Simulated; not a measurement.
# The substitutional impurity Zr_Mg in MgO (Fm-3m) at charge 0, part 2 of 2

How does the lattice of MgO (Fm-3m) respond to Zr_Mg at charge 0, and which states lie at the filling edge? The model is a cell of 54 host atoms with 1 Mg taken out and 1 Zr put in.

Plane-wave PAW DFT, r2SCAN; relaxation and single points of a defect supercell.

So far: Starting point; Relaxing the atoms, r2SCAN.

### Step 3. Single point on the relaxed structure

Level of this step: plane-wave PAW DFT, r2SCAN; single point of a neutral defect supercell on the structure relaxed with r2SCAN; PAW set soft_1.

Defect states can disperse in a cell of this size, so the energy is taken again at a 2×2×2 shifted mesh, on the relaxed structure. This run also reports how far each state near the gap is spread.

The sampling is now a 2×2×2 shifted mesh.

Contents of q0.point/input.yaml:

```yaml
crystal:
  checkpoint: "../q0.relax.run"
  host: checkpoint
basis:
  ecutwfc: 500
  xc_grid: 2
hamiltonian:
  xc: r2scan
  pseudopotentials: { kind: paw, paw: { folder: soft_1 } }
kpoints:
  mp_grid: { grid: [2, 2, 2], shift: [0.5, 0.5, 0.5] }
scf:
  occupations: { method: fermi_dirac, width: 0.01 }
  max_iter: 100
output:
  forces: true
  eigenvalues: true
  charged_corrections:
    epsilon: 3.24
    static_epsilon: 10.37
    defect_position: [0.666667, 0.666667, 0.333333]
  eigenstates: { localisation: true }
  populations: true
  band_densities: [{ bands: [v1, v1] }, { bands: [c1, c1] }]
  write_density: true
  write_potential: true
  volumetric_format: npy
checkpoint:
  read: "../q0.relax.run"
  write: "../q0.point.run"
  compress: false
  write_wavefunctions: false
  write_every: 100000
```

Command:

```console
$ dft run input.yaml --threads 4 --pin off --max-ram 7536MiB --backend cpu --events-out ev --progress --plain --runs-dir out
```

Numbers of over 12 decimals in the logs are rounded to 6 here.

Log:

```text
[...]
crystal.checkpoint: the structure is that of <dir>, a `relax` run, at its step 7: its result, under r2scan at a charge of 0 e; 54 atoms read, 0 with a starting moment; crystal.structure_sha256 for this input is
[...]
Crystal: 54 atoms, lattice volume = 502.776 Å³
Basis set: ecut = 500 eV, 12675 PW (Γ), exchange–correlation on 144×144×144 points (8 copies of the dense FFT grid, shifted against one another)
Bands: 271, of which v1, the nominal top of the filled ones, is band 217 counted from 1 (216 counted from 0)
Symmetry: 1 space group operations
[...]
k-points: 4 of 8 (time reversal used)
[...]
Stability of the state it starts from, as read at its close in the unpolarized treatment: not read negative (Ritz values of 1 − χ₀K, real part plus size of imaginary part, from 0.91 to 1.6, by its mixing steps under no symmetry)
[...]
SCF iter   7: F=-69718.385530 eV  HF=-69718.385530 eV  |F-HF|=6.81e-9  |Δ(HF+E_count)|=   1.44e-7  Δρ=3.25e-6  dr2=4.24e-8  dr2_τ=5.54e-9  ethr=2.30e-11  ⟨swp⟩=11.5  Hψ=8164  notcnv=0
SCF 1 converged in 7 iterations: F = -69718.385530 eV  dr2 = 4.24e-8
[...]
SCF converged after 7 iterations
Free energy (F): -69718.385530 eV
[...]
Internal energy: -69718.385528 eV  (E = F + TS)
E sigma→0 (E₀):  -69718.385529 eV
Entropy (-TS):   -0.000002 eV (-0.000 meV/atom)
Fermi energy:    14.155497 eV
[...]
--- Forces (eV/Å), atoms counted from 1 ---
  atom   1  Mg     0.02874590     0.00494738    -0.03454852
  atom   2  O      0.00285325    -0.00037896     0.01921522
  [... 25 atoms left out ...]
  atom  28  O     -0.11685065    -0.02251793    -0.23428761
  [... 3 atoms left out ...]
  atom  32  O     -0.02910437    -0.15842038    -0.03203602
  [... 1 atom left out ...]
  atom  34  O      0.23378489     0.01794584     0.11242419
  [... 4 atoms left out ...]
  atom  39  Mg    -0.03583407    -0.00850211    -0.04043990
  [... 4 atoms left out ...]
  atom  44  O     -0.23821907    -0.02279975    -0.10941159
  atom  45  Mg     0.03897034     0.01394063     0.03462100
  atom  46  O      0.02834738     0.14814986     0.02812995
  [... 3 atoms left out ...]
  atom  50  O      0.11040942     0.02137616     0.23798437
  atom  51  Zr     0.00980482     0.00629524    -0.01338702
  [... 1 atom left out ...]
  atom  53  Mg    -0.04363279    -0.04805349    -0.01099502
  [... 1 atom left out ...]
  max |Σ_I F_I| component: 1.14e-2 eV/Å
--- Band table (eV) ---
[...]
[... further k-points left out ...]
--- Löwdin populations: 54 sites ---
  site symbol       q [e]
     0     Mg      8.4341
     1      O      7.4271
  [... 25 atoms left out ...]
    27      O      7.2865
  [... 3 atoms left out ...]
    31      O      7.2117
  [... 1 atom left out ...]
    33      O      7.2865
  [... 4 atoms left out ...]
    38     Mg      8.4289
  [... 4 atoms left out ...]
    43      O      7.2865
    44     Mg      8.4290
    45      O      7.2123
  [... 3 atoms left out ...]
    49      O      7.2864
    50     Zr     11.5993
  [... 1 atom left out ...]
    52     Mg      8.4276
  [... 1 atom left out ...]
  spilling = 0.008454 (of n_electrons = 434.000000)
--- Band densities, each state counted as filled ---
  window                                       electrons  max residual (eV)  cut levels
  bands: [v1, v1]                               2.000000             2.2e-9           0
  bands: [c1, c1]                               2.000000             6.5e-5           0
```

Run time: 69 s. Hardware: 4 threads of Arm Neoverse V1, shared host; peak memory 3.5 GiB.

Under r2SCAN at a 2×2×2 shifted mesh the largest force component on this structure is 0.24 eV/Å, so it isn't at rest in these settings.

States next to the filling edge at the first k-point, on the run's own zero (eigenstates.tsv). The participation number counts the atoms that a state is spread over, of 54; bands count from 0.

```tsv
spin	band	energy (eV)	occupation	participation	largest share on	share
both	211	7.602	2.00	17.2	O22	0.13
both	212	7.698	2.00	27.2	O22	0.05
both	213	7.734	2.00	22.4	O22	0.08
both	214	7.990	2.00	29.4	O22	0.04
both	215	8.039	2.00	24.7	O12	0.08
both	216	13.901	2.00	4.3	Zr51	0.46
both	217	14.267	0.00	27.6	Zr51	0.15
both	218	14.349	0.00	3.2	Zr51	0.54
both	219	14.387	0.00	2.8	Zr51	0.58
both	220	16.129	0.00	52.3	Zr51	0.02
both	221	16.704	0.00	46.2	Zr51	0.05
```

Under r2SCAN at the first k-point of a 2×2×2 shifted mesh, the highest filled state is spread over 4 of 54 atoms, and the lowest empty one, 0.37 eV above it, is spread over 28 of 54 atoms.

Löwdin populations of the atoms near the centre, and their excess over far atoms of the same element, which can also hold differences between inequivalent host sites (the log counts sites from 0):

```tsv
atom	distance from the centre (Å)	electrons	excess
Zr51	0.01	11.599	-
O46	2.11	7.212	-0.214
O32	2.12	7.212	-0.214
O34	2.25	7.286	-0.140
O28	2.25	7.287	-0.140
O50	2.26	7.286	-0.140
O44	2.26	7.286	-0.140
Mg45	2.94	8.429	-0.007
```

Smooth density of the highest filled band in the ac plane at fractional y = 0.667, through the centre, with atoms of Mg and Zr within 0.45 Å of it.

Values in Å⁻³, 13 rows by 16 columns, each cell a mean:
```
0.00 0.00 0.00 0.00 0.00 0.00 0.00 0.00 0.00 0.00 0.00 0.00 0.00 0.00 0.00 0.00
0.00 0.00 0.00 0.00 0.00 0.00 0.00 0.00 0.00 0.00 0.00 0.00 0.00 0.00 0.00 0.00
0.00 0.00 0.00 0.00 0.00 0.00 0.00 0.00 0.00 0.00 0.00 0.00 0.00 0.00 0.00 0.00
0.00 0.00 0.00 0.00 0.00 0.00 0.00 0.00 0.00 0.00 0.00 0.00 0.00 0.00 0.00 0.00
0.00 0.00 0.00 0.00 0.00 0.00 0.00 0.00 0.00 0.00 0.00 0.00 0.00 0.00 0.00 0.00
0.00 0.00 0.00 0.00 0.00 0.00 0.00 0.01 0.01 0.01 0.00 0.00 0.00 0.00 0.00 0.00
0.00 0.00 0.00 0.00 0.00 0.00 0.00 0.03 0.10 0.10 0.01 0.01 0.01 0.00 0.00 0.00
0.00 0.00 0.00 0.00 0.00 0.00 0.00 0.01 0.12 0.40 0.14 0.04 0.03 0.01 0.00 0.00
0.00 0.00 0.00 0.00 0.00 0.00 0.00 0.00 0.01 0.07 0.14 0.12 0.03 0.00 0.00 0.00
0.00 0.00 0.00 0.00 0.00 0.00 0.00 0.00 0.01 0.04 0.04 0.27 0.32 0.06 0.00 0.00
0.00 0.00 0.00 0.00 0.00 0.00 0.00 0.00 0.01 0.01 0.01 0.04 0.14 0.08 0.02 0.00
0.00 0.00 0.00 0.00 0.00 0.00 0.00 0.00 0.00 0.00 0.00 0.00 0.01 0.02 0.01 0.00
0.00 0.00 0.00 0.00 0.00 0.00 0.00 0.00 0.00 0.00 0.00 0.00 0.00 0.00 0.00 0.00
```
Columns run along a (8.9 Å), rows up along c (8.9 Å). Atoms in or near the plane, at fractional coordinates: Mg at (0.01, 0.99), Mg at (0.01, 0.33), Mg at (0.00, 0.67), Mg at (0.33, 0.00), Mg at (0.33, 0.34), Mg at (0.33, 0.67), Mg at (0.67, 0.99), Zr at (0.67, 0.33), Mg at (0.66, 0.67).

Smooth density of the lowest empty band in the ac plane at fractional y = 0.667, through the centre, with atoms of Mg and Zr within 0.45 Å of it.

Ten steps, logarithmic in the rise over the least value, from '_' (0.00 Å⁻³) to '@' (0.34 Å⁻³), each cell a mean:
```
__________________________________________________
__________________________________________________
__________________________________________________
__________________________________________________
__________________________________________________
__________________________________________________
__________________________________________________
__________________________________________________
____________________________..____________________
______________________........::....______________
____________________....::::------::..____________
____________________..::::--==++++==--..__________
____________________..::----==**##**++--..________
__________________..::--==++++**%%%%##**--..______
____________________::--++**##**%%@@@@##++--..____
______________..____..--++##%%%%##%%@@%%**==--..__
____________________..::==**%%@@@@####%%**++--::__
______________________..::++##@@@@%%****++==--::__
________________________..--++**%%%%**====--::....
__________________________..::==++**++==--::::..__
____________________________..::--====--::::....__
______________________________..::::::::::....____
__________________________________..........______
__________________________________________________
```
Columns run along a (8.9 Å), rows up along c (8.9 Å). Atoms in or near the plane, at fractional coordinates: Mg at (0.01, 0.99), Mg at (0.01, 0.33), Mg at (0.00, 0.67), Mg at (0.33, 0.00), Mg at (0.33, 0.34), Mg at (0.33, 0.67), Mg at (0.67, 0.99), Zr at (0.67, 0.33), Mg at (0.66, 0.67).

Valence density in the ac plane at fractional y = 0.667, through the centre, with atoms of Mg and Zr within 0.45 Å of it. It is the smooth field of the valence electrons, not physical close to the nuclei.

Ten steps, logarithmic in the rise over the least value, from '_' (0 e/Å³) to '@' (26 e/Å³), each cell a mean:
```
@@%%==________++%%%%==________--%%@@##..______..**
++++::__________==++--__________--++++..________..
__________________________________________________
__________________________________________________
__________________________________________________
..__________..--::____________----..__________..::
**::________==####==________..**%%**..________++##
@@**..______--%%@@%%::________##@@@@++________++@@
@@##--________++%%%%==________--##%%**..______..**
==++::__________--==::__________::==--__________..
__________________________________________________
__________________________________________________
__________________________..::::..________________
..__________..--..________::--====::..________..::
**::________==####--______..==++++++--..______==##
@@##::______==%%@@%%..______--++++++++::______==%%
@@%%==________**%%%%--______..==++**++==______..**
++++::________..--==::________::==++++==..______..
________________________________..::----..________
____________________________________....__________
__________________________________________________
____________..::..____________....____________..::
**::________--####==________..++##++__________==##
@@##..______--%%@@%%::________**@@@@++________==%%
```
Columns run along a (8.9 Å), rows up along c (8.9 Å). Atoms in or near the plane, at fractional coordinates: Mg at (0.01, 0.99), Mg at (0.01, 0.33), Mg at (0.00, 0.67), Mg at (0.33, 0.00), Mg at (0.33, 0.34), Mg at (0.33, 0.67), Mg at (0.67, 0.99), Zr at (0.67, 0.33), Mg at (0.66, 0.67).

From the caveats of place-levels on the r2SCAN run of this state at a 2×2×2 shifted mesh, each cut to its opening words:

- charge 0: its alignment with the host at atomic sites is doubtful: the cell is too small to show whether the defect's potential has decayed: take a larger one

### Step 4. Outcome

```json
{
 "charge": "0",
 "total moment": "none, the run has no spin polarisation",
 "energy over the lowest state of this charge, uncorrected": "0.86 eV",
 "energy gained in the first finished relaxation of this state as set up": "1.64 eV, from the randomly displaced start",
 "largest displacement from the ideal sites": "0.18 Å",
 "neighbours of Zr51": "O 2.11, O 2.11, O 2.26, O 2.26, O 2.26, O 2.26 Å",
 "move of Zr51 off its site": "0.00 Å",
 "highest filled state at the first k-point": "spread over 4 of 54 atoms",
 "lowest empty state at the first k-point": "0.37 eV above it, spread over 28 of 54 atoms"
}
```

**Reading.** At charge 0 the cell relaxes by 1.64 eV from its start (a figure that depends in part on that start) in its first finished relaxation; after the last one (r2SCAN) atoms stand up to 0.18 Å from the ideal sites; at the first k-point the highest filled state is spread over 4 of 54 atoms and the lowest empty one lies 0.37 eV above it. place-levels (r2SCAN) holds charge 0 at 2 μB (lowest) and 0 μB (0.86 eV over the lowest), and puts (+1/0) at 5.11 eV and (0/−1) at 5.68 eV (with band filling) above the valence top, with a gap of 5.68 eV. Another run of this charge, with another spin or start, lies 0.86 eV lower under r2SCAN at a 2×2×2 shifted mesh, so this is not the ground state. The energy fell by 1.642 eV from the randomly displaced start; against the sites as typed, O28 ends farthest off, by 0.18 Å, once the mean shift is taken out. Limits: the images are only 8.9 Å apart; r2SCAN makes the gap too small and tends to spread out bound carriers; force components of up to 0.24 eV/Å remain in a run at the final settings.

[Logs are printed without paths, hosts, clocks, repeated set-up lines and the standing remarks that a program may print on its own settings, such as how far it seeks lower states.]

[Hosts, paths, dates, database ids (printed as entryN), source tags and the programs' standing remarks are cut or masked in the printed files.]

[A defect's name tells the site on which it was built; relaxed atoms can leave that site.]

[For some hosts the program warned that the k-mesh of the response run may be too coarse for force constants and the static dielectric constant; such warnings are not shown here.]
